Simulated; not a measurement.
# V_O (site 1) (+2) in a 48-atom cell of PdSO4 (C2/c), part 3 of 3

How does the lattice of PdSO4 (C2/c) respond to V_O (site 1) at charge +2, and which states lie at the filling edge? The model is a cell of 48 host atoms with 1 O taken out.

Plane-wave PAW DFT, LDA and PBEsol; relaxation and single points of a defect supercell at fixed charge in a uniform background.

So far: The starting structure; Geometry, LDA; Levels and charges at this geometry; Levels and charges at this geometry, PBEsol.

## 5. A twin run

Level of this step: plane-wave DFT, LDA; single point of a charged defect supercell on the structure relaxed with LDA, settings changed.

A result that moves with a numerical setting isn't converged in it, so settings are changed against the first run's last step.

Contents of qp2.try0/input.yaml:

```yaml
crystal:
  lattice:
    - [-1.42657716, 6.12807884, 7.33403618]
    - [5.839451, 0.0, 7.30859539]
    - [7.26602816, 6.12807884, -0.02544079]
  atoms:
    - { symbol: Pd, position: [-0.00818542, 0.50093175, 0.26193018] }
    - { symbol: Pd, position: [0.00517011, 0.50037259, 0.75315155] }
[... 4 atom lines left out ...]
    - { symbol: Pd, position: [0.5046168, 0.49533439, 0.25024963] }
    - { symbol: Pd, position: [0.52263321, 0.50883768, 0.71669061] }
[... 2 atom lines left out ...]
    - { symbol: S, position: [0.6481623, 0.5782898, 0.45475081] }
[... 2 atom lines left out ...]
    - { symbol: S, position: [0.33923017, 0.41181813, 0.57844035] }
[... 4 atom lines left out ...]
    - { symbol: O, position: [0.66073283, 0.50214016, 0.33978788] }
    - { symbol: O, position: [0.68399222, 0.53967631, 0.77533723] }
    - { symbol: O, position: [0.024448, 0.25817502, 0.4212576] }
[... 1 atom line left out ...]
    - { symbol: O, position: [0.51818239, 0.76857288, 0.4124402] }
[... 2 atom lines left out ...]
    - { symbol: O, position: [0.35257166, 0.45781128, 0.70126094] }
[... 3 atom lines left out ...]
    - { symbol: O, position: [0.47017622, 0.23800749, 0.57561047] }
[... 6 atom lines left out ...]
    - { symbol: O, position: [0.34770431, 0.5556525, 0.41910089] }
[... 5 atom lines left out ...]
    - { symbol: O, position: [0.81141004, 0.57262977, 0.43039621] }
[... 3 atom lines left out ...]
    - { symbol: O, position: [0.65504084, 0.44083224, 0.06855614] }
  host:
    repeats: [1, 1, 1]
    atoms:
      - { symbol: Pd, position: [0.0, 0.5, 0.25] }
      - { symbol: Pd, position: [0.0, 0.5, 0.75] }
      # ... 46 more atoms of the perfect host
total_charge: 2
basis:
  ecutwfc: 420
  xc_grid: 2
hamiltonian:
  xc: lda
kpoints:
  mp_grid: { grid: [1, 1, 1] }
scf:
  occupations: { method: cold, width: 0.1 }
  algorithm: direct_min
  initial_density: { chi_scale: 0.3 }
  max_iter: 80
output:
  forces: true
  eigenvalues: true
  charged_corrections:
    epsilon: [[4.16, 0.0, -0.48], [0.0, 4.15, 0.0], [-0.48, 0.0, 4.56]]
    static_epsilon: [[5.67, 0.0, -0.63], [0.0, 5.51, 0.0], [-0.63, 0.0, 6.21]]
    defect_position: [0.643647, 0.451239, 0.564137]
```

On the command line:

```sh
dft run input.yaml --threads 4 --pin off --max-ram 6594MiB --backend cpu --events-out ev --progress --plain --runs-dir out
```

Numbers of over 12 decimals in the logs are rounded to 6 here.

What it wrote:

```text
[...]
Crystal: 47 atoms, lattice volume = 652.677 Å³
Basis set: ecut = 420 eV, 12737 PW (Γ), exchange–correlation on 144×128×128 points (8 copies of the dense FFT grid, shifted against one another)
Bands: 235, of which v1, the nominal top of the filled ones, is band 188 counted from 1 (187 counted from 0)
Symmetry: 1 space group operations
[...]
k-points: 1
[...]
SCF iter   1: F=—  HF=-79100.168800 eV  |F-HF|=—  |Δ(HF+E_count)|=         —  Δρ=2.77e-1  dr2=7.99e2  ethr=1.00e-1  ⟨swp⟩=6.0  Hψ=844  notcnv=0
[...]
SCF iter  12: F=—  HF=-78902.635860 eV  |F-HF|=—  |Δ(HF+E_count)|=   8.11e-9  Δρ=1.06e-6  dr2=1.64e-8  ethr=3.46e-11  ⟨swp⟩=2.0  Hψ=424  notcnv=0
[...]
iteration 13: the input's own smearing fills from here on; a Gaussian of 0.1 eV has filled iterations ahead of it
SCF iter  13: F=—  HF=-78902.566131 eV  |F-HF|=—  |Δ(HF+E_count)|=         —  Δρ=2.08e-3  dr2=1.12e-2  ethr=7.44e-12 (applied; sched 4.37e-12)  ⟨swp⟩=2.0  Hψ=424  notcnv=0
[...]
SCF iter  23: F=-78902.562870 eV  HF=-78902.562870 eV  |F-HF|=7.98e-8  |Δ(HF+E_count)|=   2.93e-8  S|Δr|=    0.00e0  Δρ=2.94e-6  dr2=8.71e-8  ethr=9.98e-12 (applied; sched 4.37e-12)  ⟨swp⟩=3.0  Hψ=569  notcnv=0
SCF 1 converged in 23 iterations: F = -78902.562870 eV  dr2 = 8.71e-8
  Residual-converged pass: ⟨swp⟩=2.0  Hψ=397  notcnv=0  max |occ|·‖R‖ = 5.0e-6 eV (tolerance 6.7e-6 eV)  dr2=8.74e-8  dr2_onsite=2.36e-9  max |Δocc| = 4.7e-13
[...]
SCF converged after 23 iterations
Stability not checked: this state was not tested for a lower state beside it, because cold or Methfessel-Paxton smearing, or corrected tetrahedra, fill the levels in a way that the test cannot read (fill_not_monotonic; see scf.lower_state_search)
Free energy (F): -78902.562870 eV
[...]
Internal energy: -78902.622216 eV  (E = F + TS)
E sigma→0 (E₀):  -78902.582652 eV
Entropy (-TS):   0.059345 eV (1.263 meV/atom)
Fermi energy:    4.921282 eV
Step filling:    the computed levels leave a gap of 0.0610 eV = 0.6 smearing widths at the electron count; against every level under it full and every level over it empty, smearing changes F+E_penalty+E_count by +11.564 meV and its σ→0 estimate by -8.218 meV
[...]
--- Forces (eV/Å), atoms counted from 1 ---
  atom   1  Pd    -0.01731087    -0.00703608     0.00769603
  atom   2  Pd    -0.00090825     0.00408399     0.01034503
  [... 5 atoms left out ...]
  atom   8  Pd     0.01110502     0.00305837     0.00390489
  [... 2 atoms left out ...]
  atom  11  S     -0.02744271    -0.03309045    -0.03811172
  [... 2 atoms left out ...]
  atom  14  S     -0.01658997    -0.04654085     0.02258888
  [... 4 atoms left out ...]
  atom  19  O      0.03989986     0.00298483     0.03780852
  atom  20  O     -0.00568920    -0.04489924     0.00623056
  [... 2 atoms left out ...]
  atom  23  O      0.00118438     0.00427777     0.00947121
  [... 2 atoms left out ...]
  atom  26  O      0.00230705     0.02310174    -0.00114057
  [... 3 atoms left out ...]
  atom  30  O      0.00187771     0.03017007    -0.01594468
  [... 6 atoms left out ...]
  atom  37  O      0.00710956     0.00954652    -0.01281532
  [... 5 atoms left out ...]
  atom  43  O     -0.00017001     0.02307845     0.00533309
  [... 4 atoms left out ...]
  max |Σ_I F_I| component: 3.68e-5 eV/Å
[...]
--- Band table (eV) ---
[...]
```

The job ended after 46 s (4 threads of Arm Neoverse V2, shared host; peak memory 0.8 GiB).

The change under test: scf.algorithm = "direct_min", scf.initial_density.chi_scale = 0.3, scf.occupations.method = "cold" (was "fermi_dirac") and scf.occupations.width = 0.1 (was 0.01). Keys that steer the run, such as step limits, occupations and the start, can differ too, as the input shows.

The energy moves by 0.001 eV against the sound run on this structure.

From the caveats of place-levels on the LDA run of this state at a 2×2×2 shifted mesh, each cut to its opening words:

- charge +2: how wide its charge is, is not read beside other atoms or cores, and a band state would take no correction
- charge +2: a band-filling correction moves a carrier to the host's band edge, which changes its energy by -1.506 eV
- charge +2: the host's ions (past the first shell or, of a walk that freed a part, those that it held) aren't shown at rest: they stand up to 0.531 Å off their sites, 2.94 [...]
- charge +2: its displacements don't fall off away from the defect: farther atoms stand 0.083 Å off the host's places

## 6. Results

```yaml
charge: +2
total_moment: none, the run has no spin polarisation
energy_gained_in_the_first_finished_relaxation_of_this_state_as_set_up: 4.12 eV, from the randomly displaced start
largest_displacement_from_the_ideal_sites_lda: 0.51 Å
atoms_nearest_to_the_centre_lda: S 1.22, Pd 1.70, O 1.95, O 2.23, O 2.46, O 2.70, O 2.70 Å
states_at_the_filling_edge_lda_2x2x2_shifted_mesh: filled in part
states_at_the_filling_edge_pbesol_zone_centre_alone: filled in part
```

In words: At charge +2 the cell relaxes by 4.12 eV from its start (a figure that depends in part on that start) in its first finished relaxation; after the last one (LDA) atoms stand up to 0.51 Å from the ideal sites. place-levels (LDA) holds charge +2 at 0 μB, and puts (+2/+1) at 0.00 eV (with band filling) above the valence top, with a gap of 1.25 eV. The energy fell by 4.121 eV from the randomly displaced start; against the sites as typed, O19 ends farthest off, by 0.51 Å, once the mean shift is taken out. Under LDA at a 2×2×2 shifted mesh the largest force component on this structure is 0.27 eV/Å, so it isn't at rest in these settings. Under LDA at a 2×2×2 shifted mesh, some levels at the filling edge are filled in part, under a smearing of 0.01 eV. Under LDA at a 2×2×2 shifted mesh, the place-levels run that reads this state adds a band-filling term of -1.51 eV, which it does where it finds carriers beyond a band edge of the host. Under PBEsol at the zone centre alone, some levels at the filling edge are filled in part, under a smearing of 0.01 eV. Under PBEsol at the zone centre alone, the place-levels run that reads this state adds a band-filling term of -1.38 eV, which it does where it finds carriers beyond a band edge of the host. Fixed occupations did not converge here, and a width of 0.01 eV did. Limits (LDA results): LDA makes the gap too small and tends to spread out bound carriers; spin–orbit coupling, which can matter with heavy atoms, is left out; force components of up to 0.27 eV/Å remain in a run at the final settings.

[Logs are printed without paths, hosts, clocks, repeated set-up lines and the standing remarks that a program may print on its own settings, such as how far it seeks lower states.]

[Hosts, paths, dates, database ids (printed as entryN), source tags and the programs' standing remarks are cut or masked in the printed files.]

[A defect's name tells the site on which it was built; relaxed atoms can leave that site.]

[For some hosts the program warned that the k-mesh of the response run may be too coarse for force constants and the static dielectric constant; such warnings are not shown here.]
